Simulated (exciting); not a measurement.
**TlF: the F K edge from the Bethe–Salpeter equation**

Wanted: the near-edge spectrum and the bound core excitons at the F K edge of TlF.

Method: X-ray absorption, core-level Bethe-Salpeter equation, exchange and statically screened direct term, Tamm-Dancoff, all-electron LAPW+lo LDA, in exciting sodium.

**1. The structure**

It takes space group P4/nmm (No. 129, tetragonal). The conventional cell has a = 3.783 Å, b = 3.783 Å, c = 6.123 Å, α = 90.00°, β = 90.00°, γ = 90.00°. Nearest to Tl lie 1 F at 2.43 Å. F has 1 Tl at 2.43 Å nearest. Farther neighbours and most contacts between anions are not listed.

Coordinates:

```xyz
4
Lattice="3.7828 0.0000 0.0000 0.0000 3.7828 0.0000 0.0000 0.0000 6.1231" Properties=species:S:1:pos:R:3 pbc="T T T"
Tl    0.0000    1.8914    4.5685
Tl    1.8914    0.0000    1.5547
F     0.0000    1.8914    0.8732
F     1.8914    0.0000    5.2500
```

Differences between curves are given as r.m.s. difference over r.m.s. height.

**2. Ground state**

The species files are the program's own, with muffin-tin radii set in the input.

input.xml reads:

```
<input>
  <title>TlF</title>
  <structure speciespath="." autormt="false" epslat="1.0e-5">
    <crystal>
      <basevect>7.1485126747 0.0000000000 0.0000000000</basevect>
      <basevect>0.0000000000 7.1485126747 0.0000000000</basevect>
      <basevect>0.0000000000 0.0000000000 11.5710198261</basevect>
    </crystal>
    <species speciesfile="Tl.xml" rmt="2.240">
      <atom coord="0.0000000000 0.5000000000 0.7461000000"/>
      <atom coord="0.5000000000 0.0000000000 0.2539000000"/>
    </species>
    <species speciesfile="F.xml" rmt="2.210">
      <atom coord="0.0000000000 0.5000000000 0.1426000000"/>
      <atom coord="0.5000000000 0.0000000000 0.8574000000"/>
    </species>
  </structure>
  <groundstate do="fromscratch" xctype="LDA_PW" ngridk="4 4 3" rgkmax="7" gmaxvr="14" nempty="8" swidth="0.001" maxscl="100" epsengy="1e-5"/>
</input>
```

Run with:

```sh
OMP_NUM_THREADS=1 mpirun -n 2 exciting
```

Numbers of over 12 decimals in the logs are rounded to 6 here.

The log of the run:

```text
EXCITING SODIUM started
********************************************************************************
* Ground-state run starting from atomic densities                              *
********************************************************************************
+ Starting initialization                                                      +
[... lattice and species ...]
 Spin treatment                             :    spin-unpolarised
 Number of Bravais lattice symmetries       :      16
[...]
valence-band maximum at    4      0.2500  0.2500  0.0000
     conduction-band minimum at    9      0.5000  0.0000  0.3333
+ Self-consistent loop stopped                                                 +
 STATE.OUT is written
********************************************************************************
* Groundstate module stopped                                                   *
********************************************************************************
 Total time spent (seconds)                 :        35.25
| EXCITING SODIUM stopped                                                      =
[key lines of the parts left out:]
Total energy                               :    -40753.85906382
Fermi energy                               :         0.08901246
```

Elapsed: 36 s, on 2 MPI ranks of Arm Neoverse V1, shared host.

The mesh shows a gap of 3.23 eV. Core levels (Dirac, from the valence top):

| atom | level | energy (eV) |
| --- | --- | --- |
| F | 1s1/2 | -648.0 |

**3. A richer basis for the empty states**

Each species file gets more local orbitals, built from u and its energy derivative at 0.15 Ha and u at 0.9 Ha.

input.xml is that of step 2.

SPECIES.xml, added lines reads:

```
<lo l="L">  <!-- L = 0, 1, 2, and 3 from Cs on -->
  <wf matchingOrder="0" trialEnergy="0.1500" searchE="false"/>
  <wf matchingOrder="1" trialEnergy="0.1500" searchE="false"/>
  <wf matchingOrder="0" trialEnergy="0.9000" searchE="false"/>
</lo>
```

Run with:

```sh
OMP_NUM_THREADS=1 mpirun -n 2 exciting
```

The log of the run:

```text
EXCITING SODIUM started
********************************************************************************
* Ground-state run starting from atomic densities                              *
********************************************************************************
+ Starting initialization                                                      +
[... lattice and species ...]
 Spin treatment                             :    spin-unpolarised
 Number of Bravais lattice symmetries       :      16
[...]
valence-band maximum at    4      0.2500  0.2500  0.0000
     conduction-band minimum at    9      0.5000  0.0000  0.3333
+ Self-consistent loop stopped                                                 +
 STATE.OUT is written
********************************************************************************
* Groundstate module stopped                                                   *
********************************************************************************
 Total time spent (seconds)                 :        42.59
| EXCITING SODIUM stopped                                                      =
[key lines of the parts left out:]
Total energy                               :    -40753.85995562
Fermi energy                               :         0.08930504
```

Elapsed: 44 s, on 2 MPI ranks.

Against the first ground state the total energy moves by -6 meV an atom and the gap by -0.01 eV.

**4. Screening, kernels and BSE for F atom 3**

The absorber has 1 Tl at 2.43 Å and 4 Tl at 2.76 Å (5-fold, site symmetry 4mm).

input.xml, as its differences from that of step 3:

```diff
@@ -17,3 +17,20 @@
   </structure>
-  <groundstate do="fromscratch" xctype="LDA_PW" ngridk="4 4 3" rgkmax="7" gmaxvr="14" nempty="8" swidth="0.001" maxscl="100" epsengy="1e-5"/>
+  <groundstate do="skip" xctype="LDA_PW" ngridk="4 4 3" rgkmax="7" gmaxvr="14" nempty="8" swidth="0.001" maxscl="100" epsengy="1e-5"/>
+  <xs xstype="BSE" ngridk="4 4 3" ngridq="4 4 3" vkloff="0.097 0.273 0.493" rgkmax="7" nempty="35" gqmax="3" lmaxapwwf="5" lmaxemat="2" broad="0.01654" tevout="true">
+    <energywindow intv="23.489 25.106" points="439"/>
+    <screening screentype="full" nempty="59"/>
+    <BSE xas="true" xasspecies="2" xasatom="1" xasedge="K" bsetype="singlet" nstlxas="1 31"/>
+    <qpointset>
+      <qpoint>0 0 0</qpoint>
+    </qpointset>
+    <plan>
+      <doonly task="xsgeneigvec"/>
+      <doonly task="writepmatxs"/>
+      <doonly task="scrgeneigvec"/>
+      <doonly task="scrwritepmat"/>
+      <doonly task="screen"/>
+      <doonly task="scrcoulint"/>
+      <doonly task="exccoulint"/>
+    </plan>
+  </xs>
 </input>
```

input.xml for the last start (plan only) reads:

```
  <plan>
    <doonly task="bse"/>
  </plan>
```

Run with:

```sh
OMP_NUM_THREADS=1 mpirun -n 2 exciting
OMP_NUM_THREADS=2 exciting
```

The log of the run:

```text
| EXCITING SODIUM started for task xsgeneigvec ( 301)                          =
One-shot GS runs for BSE calculations
One-shot GS runs for k+qmt/2 grids
Info(xsgeneigvec): Generating eigenvectors for Q-point      1
Info(xsgeneigvec): Generation of eigenvectors finished
| EXCITING SODIUM started for task writepmatxs ( 320)                          =
Info(writepmatxs): Momentum matrix elements finished
| EXCITING SODIUM started for task scrgeneigvec ( 401)                         =
One-shot GS runs for BSE calculations
One-shot GS runs for k+qmt/2 grids
[...]
Info(setup_bse_block): Setting up RR part of hamiltonian
Info(setup_bse_block): Singlet spin state
Info(bse): Diagonalizing RR Hamiltonian (TDA)
Info(bse): Invoking Lapack routine ZHEEVR
      2976 eigen solutions found in the interval:
         i1=       1 i2=    2976
Info(bse): Writing excition energies and oscillator strengths to text file.
Info(makespectrum_dist): Making spectrum using formula for coupling with time reversed AR basis.
Info(makespectrum_dist): Using formalism for vanishing momentum transfer.
Info(writederived): Writing quantities derived from the macroscopic dielectric function.
Info(bselauncher): Spectrum finished for iqmt=  1
Info(bselauncher): All done for BSE type singlet
```

Wall time 27 min (2 MPI ranks).

Wall time by task: xsgeneigvec 9.8 s, writepmatxs 10 s, scrgeneigvec 7.3 s, scrwritepmat 5.2 s, screen 5.1 min, scrcoulint 7 min, exccoulint 14 min, bse 27 s.

The F K spectrum of F atom 3 (energy from the Kohn–Sham onset, core level to the lowest empty state found on the meshes used, 650.77 eV; the shifted mesh sets it, since it comes nearer the band minimum than the ground-state mesh; Im ε scaled to the maximum of the singlet run; cut below the end of the band set):

| E (eV) | isotropic | ε ⊥ c | ε ∥ c |
| --- | --- | --- | --- |
| -4.0 | 0.02 | 0.02 | 0.02 |
| -3.5 | 0.03 | 0.03 | 0.03 |
| -3.0 | 0.03 | 0.03 | 0.03 |
| -2.5 | 0.04 | 0.04 | 0.04 |
| -2.0 | 0.06 | 0.06 | 0.06 |
| -1.5 | 0.10 | 0.10 | 0.10 |
| -1.0 | 0.19 | 0.20 | 0.18 |
| -0.5 | 0.45 | 0.47 | 0.41 |
| 0.0 | 0.93 | 0.87 | 1.04 |
| 0.5 | 0.84 | 0.78 | 0.96 |
| 1.0 | 0.52 | 0.51 | 0.54 |
| 1.5 | 0.41 | 0.40 | 0.41 |
| 2.0 | 0.47 | 0.50 | 0.41 |
| 2.5 | 0.50 | 0.54 | 0.41 |
| 3.0 | 0.42 | 0.38 | 0.48 |
| 3.5 | 0.37 | 0.34 | 0.42 |
| 4.0 | 0.29 | 0.29 | 0.29 |
| 4.5 | 0.22 | 0.21 | 0.22 |
| 5.0 | 0.18 | 0.16 | 0.21 |
| 5.5 | 0.15 | 0.14 | 0.16 |
| 6.0 | 0.12 | 0.13 | 0.11 |
| 6.5 | 0.10 | 0.11 | 0.09 |
| 7.0 | 0.13 | 0.14 | 0.12 |
| 7.5 | 0.22 | 0.21 | 0.23 |
| 8.0 | 0.26 | 0.17 | 0.44 |
| 8.5 | 0.20 | 0.13 | 0.34 |
| 9.0 | 0.15 | 0.11 | 0.24 |
| 9.5 | 0.15 | 0.11 | 0.22 |
| 10.0 | 0.17 | 0.15 | 0.21 |
| 10.5 | 0.21 | 0.20 | 0.23 |
| 11.0 | 0.20 | 0.19 | 0.21 |
| 11.5 | 0.20 | 0.22 | 0.18 |
| 12.0 | 0.23 | 0.27 | 0.17 |
| 12.5 | 0.24 | 0.28 | 0.15 |
| 13.0 | 0.24 | 0.29 | 0.14 |
| 13.5 | 0.24 | 0.28 | 0.14 |
| 14.0 | 0.25 | 0.30 | 0.15 |
| 14.5 | 0.29 | 0.36 | 0.16 |
| 15.0 | 0.36 | 0.45 | 0.17 |
| 15.5 | 0.34 | 0.42 | 0.19 |
| 16.0 | 0.28 | 0.32 | 0.20 |
| 16.5 | 0.24 | 0.26 | 0.19 |
| 17.0 | 0.21 | 0.22 | 0.17 |
| 17.5 | 0.19 | 0.20 | 0.17 |
| 18.0 | 0.18 | 0.19 | 0.16 |
| 18.5 | 0.22 | 0.23 | 0.20 |
| 19.0 | 0.24 | 0.24 | 0.24 |
| 19.5 | 0.23 | 0.21 | 0.27 |
| 20.0 | 0.20 | 0.17 | 0.26 |
| 20.5 | 0.18 | 0.14 | 0.25 |
| 21.0 | 0.17 | 0.13 | 0.25 |

Maxima (height): 0.2 eV (1.00), 2.3 eV (0.51), 8.0 eV (0.26), 10.5 eV (0.21), 15.2 eV (0.36) and 18.9 eV (0.24).

The Hamiltonian has 2976 rows. The lowest groups of eigenvalues and the brightest ones, on the scale above. Core spinors bring spin-forbidden partners, so dark means forbidden by spin or by symmetry, and the shifted mesh splits states that symmetry would keep together:

| energy (eV) | states within 10 meV | relative strength |
| --- | --- | --- |
| -0.617 | 2 | 0.024 |
| -0.480 | 2 | 0.096 |
| -0.290 | 2 | 0.20 |
| -0.131 | 2 | 0.21 |
| -0.091 | 2 | 0.26 |
| 0.021 | 2 | 0.15 |
| 0.085 | 3 | 1.00 |
| 0.145 | 2 | 0.23 |
| 0.192 | 2 | 0.24 |
| 0.278 | 2 | 0.22 |
| 0.358 | 4 | 0.22 |
| 7.418 | 4 | 0.31 |

**5. Independent particles**

input.xml, as its differences from that of step 4:

```diff
@@ -21,3 +21,3 @@
     <screening screentype="full" nempty="59"/>
-    <BSE xas="true" xasspecies="2" xasatom="1" xasedge="K" bsetype="singlet" nstlxas="1 31"/>
+    <BSE xas="true" xasspecies="2" xasatom="1" xasedge="K" bsetype="IP" nstlxas="1 31"/>
     <qpointset>
@@ -26,9 +26,3 @@
     <plan>
-      <doonly task="xsgeneigvec"/>
-      <doonly task="writepmatxs"/>
-      <doonly task="scrgeneigvec"/>
-      <doonly task="scrwritepmat"/>
-      <doonly task="screen"/>
-      <doonly task="scrcoulint"/>
-      <doonly task="exccoulint"/>
+      <doonly task="bse"/>
     </plan>
```

Run with:

```sh
OMP_NUM_THREADS=2 exciting
```

The log of the run:

```text
| EXCITING SODIUM started for task bse ( 445)                                  =
Info(bselauncher): Init time:    1.408158
Info(bselauncher): Setting up and diagonalizing BSE Hamiltonian.
Info(bselauncher): Using momentum transfer vectors from list :   1 to  1
Info(bselauncher): Distributing qmt-points over   1 processes.
Info(bselauncher): BSE type: IP
Info(bselauncher): Momentum transfer list index: iqmt=  1
Info(bselauncher): Momentum transfer: vqmtl=   0.000   0.000   0.000
Info(bse): Inspecting occupations...
Info(setranges_modxs): Number of non-reduced k-points:       48
[...]
highest unoccupied state:  57
  Opening gap with a scissor of:      0.000/H      0.000/eV
Info(select_transitions): Number of participating transitions:    2976
Info(bse): Selecting transitions...
Info(bse):bsegap (eV):   650.774518
Info(bse): IP requested, nothing much to do
Info(bse): Writing excition energies and oscillator strengths to text file.
Info(makespectrum_dist): Making spectrum using formula for coupling with time reversed AR basis.
Info(makespectrum_dist): Using formalism for vanishing momentum transfer.
Info(writederived): Writing quantities derived from the macroscopic dielectric function.
Info(bselauncher): Spectrum finished for iqmt=  1
Info(bselauncher): All done for BSE type IP
```

Elapsed: 3 s, on 2 threads.

Maxima (height): 1.5 eV (0.44), 4.5 eV (0.49), 13.5 eV (0.22), 16.6 eV (0.42) and 20.3 eV (0.34); 2 lower ones aren't listed. The spectrum differs from the singlet run by 64 % r.m.s. Moving the earlier curve by +1.5 eV leaves 37 %. The highest maximum lies at 4.5 eV (0.49), against 0.2 eV (1.00).

**6. Exchange alone**

input.xml, as its differences from that of step 5:

```diff
@@ -21,3 +21,3 @@
     <screening screentype="full" nempty="59"/>
-    <BSE xas="true" xasspecies="2" xasatom="1" xasedge="K" bsetype="IP" nstlxas="1 31"/>
+    <BSE xas="true" xasspecies="2" xasatom="1" xasedge="K" bsetype="RPA" nstlxas="1 31"/>
     <qpointset>
```

Run with:

```sh
OMP_NUM_THREADS=2 exciting
```

The log of the run:

```text
| EXCITING SODIUM started for task bse ( 445)                                  =
Info(bselauncher): Init time:    1.411570
Info(bselauncher): Setting up and diagonalizing BSE Hamiltonian.
Info(bselauncher): Using momentum transfer vectors from list :   1 to  1
Info(bselauncher): Distributing qmt-points over   1 processes.
Info(bselauncher): BSE type: RPA
Info(bselauncher): Momentum transfer list index: iqmt=  1
Info(bselauncher): Momentum transfer: vqmtl=   0.000   0.000   0.000
Info(bse): Inspecting occupations...
Info(setranges_modxs): Number of non-reduced k-points:       48
[...]
Info(setup_bse_block): Setting up RR part of hamiltonian
Info(setup_bse_block): Using RPA approximation
Info(bse): Diagonalizing RR Hamiltonian (TDA)
Info(bse): Invoking Lapack routine ZHEEVR
      2976 eigen solutions found in the interval:
         i1=       1 i2=    2976
Info(bse): Writing excition energies and oscillator strengths to text file.
Info(makespectrum_dist): Making spectrum using formula for coupling with time reversed AR basis.
Info(makespectrum_dist): Using formalism for vanishing momentum transfer.
Info(writederived): Writing quantities derived from the macroscopic dielectric function.
Info(bselauncher): Spectrum finished for iqmt=  1
Info(bselauncher): All done for BSE type RPA
```

The job ended after 27 s (2 threads).

Maxima (height): 1.5 eV (0.43), 4.5 eV (0.49), 13.5 eV (0.22), 16.7 eV (0.42) and 20.3 eV (0.35); 2 lower ones aren't listed. Against the independent-particle run the r.m.s. difference is 1 %.

**7. Direct term alone**

input.xml, as its differences from that of step 6:

```diff
@@ -21,3 +21,3 @@
     <screening screentype="full" nempty="59"/>
-    <BSE xas="true" xasspecies="2" xasatom="1" xasedge="K" bsetype="RPA" nstlxas="1 31"/>
+    <BSE xas="true" xasspecies="2" xasatom="1" xasedge="K" bsetype="triplet" nstlxas="1 31"/>
     <qpointset>
```

Run with:

```sh
OMP_NUM_THREADS=2 exciting
```

The log of the run:

```text
| EXCITING SODIUM started for task bse ( 445)                                  =
Info(bselauncher): Init time:    1.406731
Info(bselauncher): Setting up and diagonalizing BSE Hamiltonian.
Info(bselauncher): Using momentum transfer vectors from list :   1 to  1
Info(bselauncher): Distributing qmt-points over   1 processes.
Info(bselauncher): BSE type: triplet
Info(bselauncher): Momentum transfer list index: iqmt=  1
Info(bselauncher): Momentum transfer: vqmtl=   0.000   0.000   0.000
Info(bse): Inspecting occupations...
[...]
Info(setup_bse_block): Setting up RR part of hamiltonian
Info(setup_bse_block): Triplet spin state
Info(bse): Diagonalizing RR Hamiltonian (TDA)
Info(bse): Invoking Lapack routine ZHEEVR
      2976 eigen solutions found in the interval:
         i1=       1 i2=    2976
Info(bse): Writing excition energies and oscillator strengths to text file.
Info(makespectrum_dist): Making spectrum using formula for coupling with time reversed AR basis.
Info(makespectrum_dist): Using formalism for vanishing momentum transfer.
Info(writederived): Writing quantities derived from the macroscopic dielectric function.
Info(bselauncher): Spectrum finished for iqmt=  1
Info(bselauncher): All done for BSE type triplet
```

The job ended after 27 s (2 threads).

Maxima (height): 0.1 eV (1.03), 2.3 eV (0.51), 7.9 eV (0.26), 15.1 eV (0.36) and 18.9 eV (0.23); 1 lower ones aren't listed. Against the singlet run the r.m.s. difference is 3 %.

**8. From independent particles to the full kernel**

| level | curve passes 0.15 (eV) | highest maximum (eV) | its height |
| --- | --- | --- | --- |
| IP | 0.5 | 4.5 | 0.49 |
| RPA | 0.5 | 4.5 | 0.49 |
| direct only | -1.2 | 0.1 | 1.03 |
| singlet | -1.1 | 0.2 | 1.00 |

| E (eV) | IP | RPA | direct only | singlet |
| --- | --- | --- | --- | --- |
| -4.0 | 0.01 | 0.01 | 0.02 | 0.02 |
| -3.0 | 0.01 | 0.01 | 0.03 | 0.03 |
| -2.0 | 0.02 | 0.02 | 0.07 | 0.06 |
| -1.0 | 0.03 | 0.03 | 0.20 | 0.19 |
| 0.0 | 0.09 | 0.08 | 0.97 | 0.93 |
| 1.0 | 0.31 | 0.30 | 0.51 | 0.52 |
| 2.0 | 0.35 | 0.35 | 0.47 | 0.47 |
| 3.0 | 0.37 | 0.37 | 0.41 | 0.42 |
| 4.0 | 0.46 | 0.46 | 0.28 | 0.29 |
| 5.0 | 0.43 | 0.43 | 0.17 | 0.18 |
| 6.0 | 0.27 | 0.27 | 0.12 | 0.12 |
| 7.0 | 0.15 | 0.15 | 0.13 | 0.13 |
| 8.0 | 0.12 | 0.12 | 0.26 | 0.26 |
| 9.0 | 0.21 | 0.21 | 0.15 | 0.15 |
| 10.0 | 0.17 | 0.17 | 0.17 | 0.17 |
| 11.0 | 0.20 | 0.20 | 0.20 | 0.20 |
| 12.0 | 0.19 | 0.19 | 0.24 | 0.23 |
| 13.0 | 0.21 | 0.21 | 0.24 | 0.24 |
| 14.0 | 0.21 | 0.21 | 0.25 | 0.25 |
| 15.0 | 0.22 | 0.22 | 0.35 | 0.36 |
| 16.0 | 0.34 | 0.34 | 0.28 | 0.28 |
| 17.0 | 0.39 | 0.39 | 0.20 | 0.21 |
| 18.0 | 0.28 | 0.28 | 0.18 | 0.18 |
| 19.0 | 0.24 | 0.24 | 0.23 | 0.24 |
| 20.0 | 0.34 | 0.34 | 0.20 | 0.20 |
| 21.0 | 0.30 | 0.30 | 0.17 | 0.17 |

**9. Summary of results**

```json
{
  "absorber and edge": "F K, atom 3",
  "surroundings": "1 Tl at 2.43 Å and 4 Tl at 2.76 Å (5-fold, site symmetry 4mm)",
  "first bright state": "-0.48 eV from the Kohn–Sham onset, on this mesh",
  "highest maximum": "0.2 eV",
  "cost of the BSE run": "27 min on 2 MPI ranks of Arm Neoverse V1, shared host; the last task ran on as many threads"
}
```

In words: Is a core exciton bound? Undecided on this mesh: the first bright state (over 5 % of the brightest) lies at -0.48 eV from the Kohn–Sham onset; weaker or dark states reach down to -0.62 eV. Exchange alone changes the independent-particle spectrum by 1.4 % r.m.s. Leaving exchange out of the full kernel changes the spectrum by 3 % r.m.s. With 48 k points the binding energies are rough, and fine structure above the first lines is partly noise of the mesh. Exchange and the short-range direct term aren't converged in the kernel cutoff. The zero comes from the shifted mesh, which comes near the band minimum without meeting it. The Kohn–Sham onset, 651 eV, is no photon energy: the scale needs a rigid shift. No quasiparticle correction widens the gap or stretches the bands. Vibrations and energy-dependent lifetimes are left out. The structure is a published determination, not relaxed.

[Banner, clock and machine lines of the logs are left out without a mark of their own.]

[Logs are printed without paths, hosts, clocks, repeated set-up lines and the standing remarks that a program may print on its own settings, such as how far it seeks lower states.]

[Hosts, paths, dates, database ids (printed as entryN), source tags and the programs' standing remarks are cut or masked in the printed files.]
